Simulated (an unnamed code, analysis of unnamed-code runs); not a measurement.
# Charge state −1 of Zn_Al in AlAs (F-43m), part 2 of 2

Aim: the structure, spin and electronic states of Zn_Al in AlAs (F-43m) with charge −1. The model is a cell of 64 host atoms with 1 Al taken out and 1 Zn put in.

unnamed code; plane-wave PAW DFT, PBE; relaxation and single points of a defect supercell at fixed charge in a uniform background.

So far: The structure; Relaxing the atoms, PBE.

## (3) Levels and charges at this geometry

Level of this step: plane-wave PAW DFT, PBE; single point of a charged defect supercell on the structure relaxed with PBE (unnamed code).

Defect states can disperse in a cell of this size, so the energy is taken again at a 2×2×2 shifted mesh, on the relaxed structure. This run also reports how far each state near the gap is spread.

The sampling is now a 2×2×2 shifted mesh.

Input file qm1.point/input.yaml:

```yaml
crystal:
  checkpoint: "../qm1.relax_smeared.run"
  host: checkpoint
total_charge: -1
basis:
  ecutwfc: 420
  xc_grid: 2
hamiltonian:
  xc: pbe
kpoints:
  mp_grid: { grid: [2, 2, 2], shift: [0.5, 0.5, 0.5] }
scf:
  occupations: { method: fermi_dirac, width: 0.01 }
  max_iter: 100
output:
  forces: true
  eigenvalues: true
  charged_corrections:
    epsilon: 9.5
    static_epsilon: 11.56
    defect_position: [0.5, 0.5, 0.5]
  eigenstates: { localisation: true }
  populations: true
  band_densities: [{ bands: [v1, v1] }, { bands: [c1, c1] }]
  write_density: true
  write_potential: true
  volumetric_format: npy
  elf: true
checkpoint:
  read: "../qm1.relax_smeared.run"
  write: "../qm1.point.run"
  compress: false
  write_wavefunctions: false
  write_every: 100000
```

Command:

```console
dft run input.yaml --threads 4 --pin off --max-ram 14131MiB --backend cpu --events-out ev --progress --plain --runs-dir out
```

Numbers of over 12 decimals in the logs are rounded to 6 here.

Output:

```text
[...]
Warning: at least one further symmetry operation maps every atom of the structure, as the run holds it, onto an atom to within 2.13e-5 (fractional), and is not used: no operation is sought that the atoms, as the run holds them, miss by more than 2.00e-5, [...]
crystal.checkpoint: the structure is that of <dir>, a `relax` run, at its step 5: its result, under pbe at a charge of -1 e; 64 atoms read, 0 with a starting moment; crystal.structure_sha256 for this input is
[...]
Crystal: 64 atoms, lattice volume = 1503.393 Å³
Basis set: ecut = 420 eV, 29423 PW (Γ), exchange–correlation on 160×160×160 points (8 copies of the dense FFT grid, shifted against one another)
Bands: 357, of which v1, the nominal top of the filled ones, is band 293 counted from 1 (292 counted from 0)
Symmetry: 1 space group operations
[...]
k-points: 4 of 8 (time reversal used)
[...]
iter 1 solved again at ethr=1.78e-5 eV; its pass at ethr=3.10e-3 eV (dr2=1.04e-1 eV) is discarded
[...]
SCF iter   8: F=-175401.918809 eV  HF=-175401.918809 eV  |F-HF|=1.08e-7  |Δ(HF+E_count)|=   1.97e-6  Δρ=2.22e-6  dr2=6.45e-8  ethr=1.71e-11  ⟨swp⟩=9.0  Hψ=8973  notcnv=0
SCF 1 converged in 8 iterations: F = -175401.918809 eV  dr2 = 6.45e-8
[...]
SCF converged after 8 iterations
Free energy (F): -175401.918809 eV
[...]
Internal energy: -175401.918809 eV  (E = F + TS)
E sigma→0 (E₀):  -175401.918809 eV
Fermi energy:    6.938548 eV
[...]
--- Forces (eV/Å), atoms counted from 1 ---
  atom   1  Al    -0.00005178    -0.00029367    -0.00005806
  atom   2  Al     0.00331379    -0.00124041     0.00144414
  [... 5 atoms left out ...]
  atom   8  As     0.04219508     0.04241086    -0.04213169
  [... 19 atoms left out ...]
  atom  28  Al    -0.01140458    -0.00716499    -0.01103011
  [... 2 atoms left out ...]
  atom  31  As     0.04231373    -0.04241598     0.04207709
  [... 14 atoms left out ...]
  atom  46  As    -0.04205168    -0.04217485    -0.04225176
  [... 3 atoms left out ...]
  atom  50  Al    -0.00692648    -0.01125224    -0.01091581
  atom  51  Al     0.01155324    -0.01113132     0.00713093
  [... 1 atom left out ...]
  atom  53  As    -0.04227952     0.04207299     0.04210432
  [... 3 atoms left out ...]
  atom  57  Zn     0.00008535     0.00017665     0.00016236
  atom  58  Al     0.00740451     0.01090190    -0.01101716
  [... 1 atom left out ...]
  atom  60  Al     0.01112885     0.00642115    -0.01131925
  [... 4 atoms left out ...]
  max |Σ_I F_I| component: 4.46e-6 eV/Å
--- Charged-cell corrections in eV (Makov–Payne, q = -1.000 e, ε = 9.500 of the electrons, 11.560 with the ions) ---
[...]
E_corr1          = +0.187706  (monopole, q²α_M/2εL)
  F Makov-Payne    = n/a  (the rows are of the electrons' constant alone; dft place-levels tells what screens the charge)
[...]
--- Band table (eV) ---
[...]
[... further k-points left out ...]
--- Löwdin populations: 64 sites ---
  site symbol       q [e]
     0     Al      2.6203
     1     Al      2.6201
  [... 5 atoms left out ...]
     7     As     15.5739
  [... 19 atoms left out ...]
    27     Al      2.6218
  [... 2 atoms left out ...]
    30     As     15.5739
  [... 14 atoms left out ...]
    45     As     15.5739
  [... 3 atoms left out ...]
    49     Al      2.6218
    50     Al      2.6218
  [... 1 atom left out ...]
    52     As     15.5739
  [... 3 atoms left out ...]
    56     Zn     10.7715
    57     Al      2.6218
  [... 1 atom left out ...]
    59     Al      2.6218
  [... 4 atoms left out ...]
  spilling = 0.003103 (of n_electrons = 586.000000)
--- Band densities, each state counted as filled ---
  window                                       electrons  max residual (eV)  cut levels
  bands: [v1, v1]                               2.000000             1.6e-9           4
  bands: [c1, c1]                               2.000000             9.0e-5           4
```

It took 2.5 min on 4 threads of Arm Neoverse V2, shared host; peak memory 8.6 GiB; 10 min of CPU time.

Reading the cycles: dr2 is the Hartree energy of the density residual (eV), the measure of convergence; HF is the Harris–Foulkes estimate of the energy, which meets the free energy F at convergence.

Under PBE at a 2×2×2 shifted mesh the largest force component on this structure is 0.04 eV/Å.

States next to the filling edge at the first k-point, on the run's own zero (eigenstates.tsv). The participation number counts the atoms that a state is spread over, of 64; bands count from 0.

```
spin  band  energy (eV)  occupation  participation  largest share on  share
both   287        5.404        2.00           14.4               As8   0.22
both   288        5.518        2.00           46.4              As16   0.03
both   289        5.636        2.00           39.3              As31   0.07
both   290        5.636        2.00           39.3              As53   0.06
both   291        5.945        2.00           32.6              As31   0.10
both   292        5.945        2.00           32.6              As53   0.09
both   293        7.936        0.00           57.8               Al1   0.03
both   294        7.936        0.00           58.7               Al2   0.02
both   295        7.936        0.00           58.6               Al3   0.03
both   296        8.158        0.00           59.1               Al9   0.02
both   297        8.532        0.00           58.4              Al49   0.03
```

Under PBE at the first k-point of a 2×2×2 shifted mesh, the highest filled state is spread over 33 of 64 atoms, and the lowest empty one, 1.99 eV above it, is spread over 58 of 64 atoms.

Valence electrons by atom (Löwdin), nearest atoms first, with the excess over far atoms of the same element, which can also hold differences between inequivalent host sites (the log counts sites from 0):

```
atom  distance from the centre (Å)  electrons  excess
Zn57                          0.01     10.771       -
As53                          2.47     15.574   0.220
As31                          2.48     15.574   0.220
As46                          2.49     15.574   0.220
 As8                          2.49     15.574   0.220
Al60                          4.03      2.622   0.001
Al50                          4.03      2.622   0.001
Al51                          4.03      2.622   0.001
```

Smooth density of the highest filled band in the ac plane at fractional y = 0.500, through the centre, with atoms of Al and Zn within 0.45 Å of it.

Values in units of 1e-2 Å⁻³, 13 rows by 16 columns, each cell a mean:
```
0.1 0.1 0.0 0.0 0.0 0.0 0.1 0.0 0.0 0.1 0.0 0.0 0.0 0.0 0.1 0.1
0.0 0.1 0.1 0.1 0.0 0.1 0.1 0.0 0.0 0.1 0.1 0.0 0.1 0.1 0.1 0.1
0.0 0.0 0.1 0.1 0.0 0.1 0.0 0.0 0.0 0.0 0.1 0.1 0.1 0.2 0.1 0.0
0.0 0.0 0.1 0.0 0.1 0.1 0.1 0.0 0.0 0.0 0.1 0.1 0.0 0.1 0.0 0.0
0.0 0.1 0.1 0.1 0.1 0.2 0.3 0.2 0.1 0.3 0.2 0.1 0.0 0.1 0.1 0.0
0.0 0.1 0.1 0.0 0.0 0.2 0.4 0.4 0.5 0.4 0.2 0.0 0.0 0.0 0.1 0.0
0.0 0.0 0.0 0.0 0.0 0.1 0.3 1.6 3.1 0.3 0.1 0.0 0.0 0.0 0.0 0.0
0.0 0.1 0.1 0.0 0.0 0.2 0.4 0.3 0.3 0.5 0.3 0.1 0.0 0.1 0.1 0.0
0.0 0.1 0.1 0.1 0.1 0.2 0.2 0.1 0.1 0.2 0.2 0.1 0.1 0.1 0.1 0.0
0.0 0.0 0.1 0.0 0.0 0.1 0.0 0.0 0.0 0.0 0.1 0.1 0.0 0.1 0.0 0.0
0.0 0.0 0.2 0.1 0.1 0.1 0.1 0.0 0.0 0.0 0.1 0.1 0.1 0.2 0.1 0.0
0.1 0.1 0.1 0.1 0.0 0.1 0.1 0.0 0.0 0.1 0.1 0.0 0.0 0.1 0.1 0.1
0.0 0.1 0.0 0.0 0.0 0.0 0.0 0.0 0.0 0.0 0.0 0.0 0.0 0.0 0.1 0.1
```
Columns run along a (11.5 Å), rows up along c (11.5 Å). Atoms in or near the plane, at fractional coordinates: Al at (0.00, 0.00), Al at (0.25, 0.25), Al at (0.00, 0.50), Al at (0.25, 0.75), Al at (0.50, 0.00), Al at (0.75, 0.25), Zn at (0.50, 0.50), Al at (0.75, 0.75).

Smooth density of the lowest empty band in the ac plane at fractional y = 0.500, through the centre, with atoms of Al and Zn within 0.45 Å of it.

Ten even steps from '_' (0.28 × 1e-3 Å⁻³) to '@' (4.57 × 1e-3 Å⁻³), each cell a mean:
```
__..--::....__________..::----..__::--::....__________..::--::__
::----::::....____....::::--==----==----::....______....::----::
::::::::::::........::::------::::::----::::..........::::::::::
......::::::::::::::::::::::..........::::::::::::::::::::......
____....::----::..::--::....________....::----::..::--::....____
______..::::::______::::..____________..::--..____..::::..______
______..::--::____..--::..____________..::--::..__..::::....____
__....::::----::::----::..____________..::------::----::::....__
....::::::::::::::::::::..____________....::::::::::::::::::::..
::------::::..............______________..............::--------
::--==--::..________________________________________....::----::
__..----::..__________________++@@::__________________..::--::__
__::----::..__________________::==..__________________..::----..
::------::....______________________________________..::::--==--
::::::--::::..............____________..............::::----::::
......::::::::::::----::....__________..::::----::::::::::::....
____....::----::..----::..____________..::----::..::--::::..____
______..::::..____..--::..____________..::--::______::::....____
______..::--::..__..::::....__________..::--::____..--::....____
____....::::--::::::--::::....____......::----::::----::......__
....::::::::::::::::::::::::::::..::::::::::::::::::::::::::....
::----::::............::::--------------::::..........::::::::::
..::--::::..________....::----::::--==--::..________....::----::
____::::....__________..::--::____..--::....__________..::--..__
```
Columns run along a (11.5 Å), rows up along c (11.5 Å). Atoms in or near the plane, at fractional coordinates: Al at (0.00, 0.00), Al at (0.25, 0.25), Al at (0.00, 0.50), Al at (0.25, 0.75), Al at (0.50, 0.00), Al at (0.75, 0.25), Zn at (0.50, 0.50), Al at (0.75, 0.75).

Electrostatic potential energy in the ac plane at fractional y = 0.500, through the centre, with atoms of Al and Zn within 0.45 Å of it. With pseudopotentials it is smooth inside the atoms' cores, unlike the true potential.

Ten even steps from '0' (-12 eV) to '9' (11 eV), each cell a mean:
```
31278999999985123127899999998512
23689999999987522368999999998752
78888999999988877888899999998887
99998876567899999999887656889999
99998621114799999999862111489999
99998404521689999999840452178999
99998502312789999999850231278999
99998752236899999999874223689999
99998887788899999999988778888999
56789999999998876789999999998876
11479999999997300158999999998621
52168999999985000017999999998404
31278999999996000028999999998512
23689999999998522478999999998752
78888999999999988899999999998887
99998876567899999999887656789999
99998621114799999999862111479999
99998404521689999999840452178999
99998502312789999999850231279999
99998752236899999999875223689999
99998888788889999999888878888999
56789999999988765678999999998876
11479999999986211147999999998621
52168999999984045216899999998404
```
Columns run along a (11.5 Å; values clipped at the 3rd and 97th percentile), rows up along c (11.5 Å). Atoms in or near the plane, at fractional coordinates: Al at (0.00, 0.00), Al at (0.25, 0.25), Al at (0.00, 0.50), Al at (0.25, 0.75), Al at (0.50, 0.00), Al at (0.75, 0.25), Zn at (0.50, 0.50), Al at (0.75, 0.75).

From the caveats of place-levels on the PBE run of this state at a 2×2×2 shifted mesh, each cut to its opening words:

- charge −1: it parts from the run at its places by a charge that spreads by about 3.8 Å along one vector (2 Å or more is wide), by its potential at epsilon 9.5, taken for [...]

## (4) Results

```
charge                                                                 : −1
total moment                                                           : none, the run has no spin polarisation
energy gained in the first finished relaxation of this state as set up : 0.85 eV, from the randomly displaced start
largest displacement from the ideal sites                              : 0.03 Å
neighbours of Zn57                                                     : As 2.48, As 2.48, As 2.48, As 2.48, Al 4.03, Al 4.03, Al 4.03, Al 4.03, Al 4.03, Al 4.03, Al 4.03, Al 4.03, Al 4.03, Al 4.03 Å
move of Zn57 off its site                                              : 0.00 Å
highest filled state at the first k-point                              : spread over 33 of 64 atoms
lowest empty state at the first k-point                                : 1.99 eV above it, spread over 58 of 64 atoms
```

In words: At charge −1 the cell relaxes by 0.85 eV from its start (a figure that depends in part on that start) in its first finished relaxation; after the last one (PBE) atoms stand up to 0.03 Å from the ideal sites; at the first k-point the highest filled state is spread over 33 of 64 atoms and the lowest empty one lies 1.99 eV above it. place-levels (PBE) holds charge −1 at 0 μB, and puts (0/−1) at 0.10 eV above the valence top, with a gap of 1.50 eV. The energy fell by 0.845 eV from the randomly displaced start; against the sites as typed, Al12 ends farthest off, by 0.03 Å, once the mean shift is taken out. Against a neutral run at the same places, place-levels reads the difference in charge as wide (3.75 Å where it is widest against the cell, wide from 1.98 Å); the carrier so read can be that of either run. Keep in mind: PBE makes the gap too small and tends to spread out bound carriers.

[Logs are printed without paths, hosts, clocks, repeated set-up lines and the standing remarks that a program may print on its own settings, such as how far it seeks lower states.]

[Hosts, paths, dates, database ids (printed as entryN), source tags and the programs' standing remarks are cut or masked in the printed files.]

[A defect's name tells the site on which it was built; relaxed atoms can leave that site.]

[For some hosts the program warned that the k-mesh of the response run may be too coarse for force constants and the static dielectric constant; such warnings are not shown here.]
